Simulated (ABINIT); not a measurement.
# A GW chain in ABINIT: Li2O (Fm-3m)

Aim: the G0W0 gap of Li2O (Fm-3m) on LDA, step by step.

Main program and level: ABINIT 10.8.3; LDA and many-body steps on it, plane waves.

### 1. The structure

Symmetry: Fm-3m, No. 225, cubic system. Conventional cell: a = 4.610 Å, b = 4.610 Å, c = 4.610 Å, α = 90.00°, β = 90.00°, γ = 90.00°. Nearest to Li lie 4 O at 2.00 Å. Nearest to O lie 8 Li at 2.00 Å. Farther neighbours and most contacts between anions are not listed.

Coordinates:

```cif
data_structure
_symmetry_space_group_name_H-M 'Fm-3m'
_symmetry_Int_Tables_number 225
_cell_length_a 4.6100
_cell_length_b 4.6100
_cell_length_c 4.6100
_cell_angle_alpha 90.000
_cell_angle_beta 90.000
_cell_angle_gamma 90.000
_cell_volume 97.97
loop_
_atom_site_label
_atom_site_type_symbol
_atom_site_symmetry_multiplicity
_atom_site_Wyckoff_symbol
_atom_site_fract_x
_atom_site_fract_y
_atom_site_fract_z
_atom_site_occupancy
Li1 Li 8 c 0.25000 0.75000 0.75000 1
O1 O 4 a 0.00000 0.00000 0.00000 1
```

The cell and positions come from the Crystallography Open Database and are kept as given unless a step says otherwise.

### 2. Ground state

This step: ABINIT 10.8.3; DFT, LDA, plane waves, norm-conserving pseudopotentials.

The ground-state density comes first.

Contents of run.abi:

```
acell 3*1.0 Angstrom
rprim 
  0.000000000000 2.305000000000 2.305000000000
  2.305000000000 0.000000000000 2.305000000000
  2.305000000000 2.305000000000 0.000000000000
ntypat 2
znucl 3 8
natom 3
typat 1 1 2
xred 
  0.250000000000 0.250000000000 0.250000000000
  0.750000000000 0.750000000000 0.750000000000
  0.000000000000 0.000000000000 0.000000000000
pp_dirpath "pseudos"
pseudos "Li.upf, O.upf"
ecut 36
ngkpt 8 8 8
nshiftk 1
shiftk 0 0 0
kptopt 1
chksymbreak 0
nband 11
occopt 1
tolvrs 1e-10
nstep 60
prtwf 0
optforces 0
optstress 0
indata_prefix "in"
outdata_prefix "out"
tmpdata_prefix "tmp"
```

Run with:

```
> OMP_NUM_THREADS=1 mpirun -n 4 abinit run.abi > log
```

Numbers of over 12 decimals in the logs are rounded to 6 here.

Output:

```text
.Version 10.8.3 of ABINIT. v10.8.2 released Aug 2026.

 Symmetries : space group Fm -3 m (#225); Bravais cF (face-center cubic)
================================================================================
 Values of the parameters that define the memory need of the present run
     intxc =       0    ionmov =       0      iscf =       7    lmnmax =       5
     lnmax =       5     mgfft =      36  mpssoang =       3    mqgrid =    3001
     natom =       3  nloc_mem =       1    nspden =       1   nspinor =       1
    nsppol =       1      nsym =      48    n1xccc =    2501    ntypat =       2
    occopt =       1   xclevel =       1
-    mband =          11        mffmem =           1         mkmem =           8
       mpw =        1727          nfft =       46656          nkpt =          29
================================================================================
  Rough estimation (10% accuracy) of disk space for files :
================================================================================

--------------------------------------------------------------------------------
------------- Echo of variables that govern the present computation ------------
--------------------------------------------------------------------------------
 -outvars: echo values of preprocessed input variables --------
            acell      1.8897261259E+00  1.8897261259E+00  1.8897261259E+00 Bohr

      chksymbreak           0
             ecut      3.60000000E+01 Hartree
-          fftalg         312

              ixc       -1012
              kpt      0.00000000E+00  0.00000000E+00  0.00000000E+00
                       1.25000000E-01  0.00000000E+00  0.00000000E+00
                       2.50000000E-01  0.00000000E+00  0.00000000E+00
                       3.75000000E-01  0.00000000E+00  0.00000000E+00
                       5.00000000E-01  0.00000000E+00  0.00000000E+00
                       1.25000000E-01  1.25000000E-01  0.00000000E+00
                       2.50000000E-01  1.25000000E-01  0.00000000E+00
                       3.75000000E-01  1.25000000E-01  0.00000000E+00
                       5.00000000E-01  1.25000000E-01  0.00000000E+00
   [... 18 further rows ...]
                      -3.75000000E-01  5.00000000E-01  1.25000000E-01
                      -2.50000000E-01  5.00000000E-01  2.50000000E-01
         kptrlatt        8    0    0      0    8    0      0    0    8
          kptrlen      4.92804633E+01
P           mkmem           8
            natom           3
            nband          11
            ngfft          36      36      36
             nkpt          29
            nstep          60
             nsym          48
           ntypat           2
              occ      2.000000  2.000000  2.000000  2.000000  2.000000  2.000000
                       0.000000  0.000000  0.000000  0.000000  0.000000
        optforces           0
        optstress           0
            prtwf           0
            rprim      0.0000000000E+00  2.3050000000E+00  2.3050000000E+00
[...]
spgroup         225

           tolvrs      1.00000000E-10

             xred      2.5000000000E-01  2.5000000000E-01  2.5000000000E-01
[...]
znucl        3.00000    8.00000

================================================================================

 chkinp: Checking input parameters for consistency.

================================================================================
== DATASET  1 ==================================================================
-   mpi_nproc: 4, omp_nthreads: 1 (-1 if OMP is not activated)

--- !DatasetInfo
iteration_state: {dtset: 1, }
dimensions: {natom: 3, nkpt: 29, mband: 11, nsppol: 1, nspinor: 1, nspden: 1, mpw: 1727, }
cutoff_energies: {ecut:  36.0, pawecutdg:  -1.0, }
electrons: {nelect:   1.20000000E+01, charge:   0.00000000E+00, occopt:   1.00000000E+00, tsmear:   1.00000000E-02, }

 Real(R)+Recip(G) space primitive vectors, cartesian coordinates (Bohr,Bohr^-1):
 R(1)=  0.0000000  4.3558187  4.3558187  G(1)= -0.1147890  0.1147890  0.1147890
 R(2)=  4.3558187  0.0000000  4.3558187  G(2)=  0.1147890 -0.1147890  0.1147890
 R(3)=  4.3558187  4.3558187  0.0000000  G(3)=  0.1147890  0.1147890 -0.1147890
 Unit cell volume ucvol=  1.6528726E+02 bohr^3
 Angles (23,13,12)=  6.00000000E+01  6.00000000E+01  6.00000000E+01 degrees

 getcut: wavevector=  0.0000  0.0000  0.0000  ngfft=  36  36  36
         ecut(hartree)=     36.000   => boxcut(ratio)=   2.16372

--- Pseudopotential description ------------------------------------------------
- Li Generated using ONCVPSP code by D. R. Hamann
-  3.00000   3.00000  180309                  znucl, zion, pspdat
12 -1012 1 -1 1944                            pspcod,pspxc,lmax,lloc,mmax
     nproj     2     2     0
  pspatm : epsatm=    2.61415252
         --- l  ekb(1:nproj) -->
[...]
pspatm: atomic psp has been read  and splines computed

- O Generated using ONCVPSP code by D. R. Hamann
-  8.00000   6.00000  201201                  znucl, zion, pspdat
12 -1012 2 -1 926                             pspcod,pspxc,lmax,lloc,mmax
     nproj     2     2     1
  pspatm : epsatm=    6.27558587
         --- l  ekb(1:nproj) -->
[...]
2   -1.033686
 pspatm: atomic psp has been read  and splines computed

   1.38046691E+02                                ecore*ucvol(ha*bohr**3)
--------------------------------------------------------------------------------

_setup2: Arith. and geom. avg. npw (full set) are    1705.467    1705.452

================================================================================

--- !BeginCycle
iteration_state: {dtset: 1, }
solver: {iscf: 7, nstep: 60, nline: 4, wfoptalg: 0, }
tolerances: {tolvrs: 1.00E-10, }

     iter   Etot(hartree)      deltaE(h)  residm     vres2
 ETOT  1  -30.744148941522    -3.074E+01 7.403E-02 5.212E+02
 ETOT  2  -30.672661218370     7.149E-02 1.105E-03 7.470E+02
 ETOT  3  -30.872519827774    -1.999E-01 5.577E-03 1.154E+01
 ETOT  4  -30.875203280460    -2.683E-03 2.803E-04 7.793E-02
 ETOT  5  -30.875220786895    -1.751E-05 7.702E-06 7.058E-03
 ETOT  6  -30.875222593706    -1.807E-06 1.104E-05 2.499E-05
 ETOT  7  -30.875222598582    -4.876E-09 2.516E-07 2.886E-06
 ETOT  8  -30.875222598908    -3.264E-10 4.313E-07 3.584E-08
 ETOT  9  -30.875222598922    -1.379E-11 9.662E-09 3.254E-10
 ETOT 10  -30.875222598923    -1.066E-12 1.786E-08 1.368E-12

 At SCF step   10       vres2   =  1.37E-12 < tolvrs=  1.00E-10 =>converged.

--- !ResultsGS
iteration_state: {dtset: 1, }
comment   : Summary of ground state results
lattice_vectors:
- [  0.0000000,   4.3558187,   4.3558187, ]
- [  4.3558187,   0.0000000,   4.3558187, ]
- [  4.3558187,   4.3558187,   0.0000000, ]
lattice_lengths: [   6.16006,    6.16006,    6.16006, ]
lattice_angles: [ 60.000,  60.000,  60.000, ] # degrees, (23, 13, 12)
lattice_volume:   1.6528726E+02
convergence: {deltae: -1.066E-12, res2:  1.368E-12, residm:  1.786E-08, diffor:  0.000E+00, }
etotal    :  -3.08752226E+01
entropy   :   0.00000000E+00
fermie    :   2.11466889E-02
cartesian_stress_tensor: null
pressure_GPa: null
xred      :
- [  2.5000E-01,   2.5000E-01,   2.5000E-01, Li]
- [  7.5000E-01,   7.5000E-01,   7.5000E-01, Li]
- [  0.0000E+00,   0.0000E+00,   0.0000E+00,  O]
cartesian_forces: null
force_length_stats: {min: null, max: null, mean: null, }

 Integrated electronic density in atomic spheres:
 ------------------------------------------------
 Atom  Sphere_radius  Integrated_density
[...]
3        2.00000          6.17558120
================================================================================

 ----iterations are completed or convergence reached----

 Mean square residual over all n,k,spin=   78.801E-12; max=  17.861E-09
 reduced coordinates (array xred) for    3 atoms
       0.250000000000      0.250000000000      0.250000000000
       0.750000000000      0.750000000000      0.750000000000
       0.000000000000      0.000000000000      0.000000000000
 rms dE/dt=  0.0000E+00; max dE/dt=  0.0000E+00; dE/dt below (all hartree)
    1       0.000000000000      0.000000000000      0.000000000000
    2       0.000000000000      0.000000000000      0.000000000000
    3       0.000000000000      0.000000000000      0.000000000000

 cartesian coordinates (angstrom) at end:
    1      1.152500     1.152500     1.152500
    2      3.457500     3.457500     3.457500
    3      0.000000     0.000000     0.000000
 length scales=  1.889726125908  1.889726125908  1.889726125908 bohr
              =  1.000000000000  1.000000000000  1.000000000000 angstroms
 prteigrs : about to open file out_EIG
 Fermi (or HOMO) energy (hartree) =   0.02115   Average Vxc (hartree)=  -0.37565
 Eigenvalues (hartree) for nkpt=  29  k points:
 kpt#   1, nband= 11, wtk=  0.00195, kpt=  0.0000  0.0000  0.0000 (reduced coord)
  -1.51679   -1.50300   -0.53255    0.02115    0.02115    0.02115    0.21616    0.44960
   0.44960    0.44960    0.71287
 prteigrs : prtvol=0 or 1, do not print more k-points.

--- !EnergyTerms
iteration_state     : {dtset: 1, }
comment             : Components of total free energy in Hartree
kinetic             :  2.14992211772524E+01
hartree             :  7.38413582422010E+00
xc                  : -7.41466230738813E+00
Ewald energy        : -1.86496015240044E+01
psp_core            :  8.35192554418203E-01
local_psp           : -2.28441399783778E+01
non_local_psp       : -1.16853683450434E+01
total_energy        : -3.08752225989230E+01
total_energy_eV     : -8.40157607569936E+02
band_energy         : -7.23516928893249E+00

== END DATASET(S) ==============================================================
================================================================================

 -outvars: echo values of variables after computation  --------
           etotal     -3.0875222599E+01
            nband          11
             nkpt          29
          spgroup         225
 [... the other variables as echoed above ...]

 Calculation completed.
```

Wall time 7.1 s (4 MPI ranks of Intel Xeon Platinum 8559C (Emerald Rapids), shared host); peak memory 0.3 GiB; 28 s of CPU time.

This step gave:

```yaml
total_energy: -840.1576 eV
gap: 4.840 eV
k_of_the_valence_top: 0, 0, 0
k_of_the_conduction_bottom: 0.5, 0.5, 0
least_direct_gap: 5.306 eV
```

The gap is indirect, with the least direct gap 0.47 eV higher.

(Part 1 of 3 ends here.)

[Paths, hosts, dates, memory and timing lines, banners, echoed tables and standing remarks are left out of the program output.]

[Logs are printed without paths, hosts, clocks, repeated set-up lines and the standing remarks that a program may print on its own settings, such as how far it seeks lower states.]

[Runs of the session that timed out or met a known fault of the program may be left out.]

[Hosts, paths, dates, database ids (printed as entryN), source tags and the programs' standing remarks are cut or masked in the printed files.]

[G0W0 gaps are taken among the corrected bands and points alone; a level outside them can change the order at an edge.]

[Where the unnamed code stands beside ABINIT at settings called matched, ABINIT's density can come from a denser mesh and the files from another edition; pairs whose starting gaps differed by over 0.03 eV were left out, so agreement reads better than it is.]
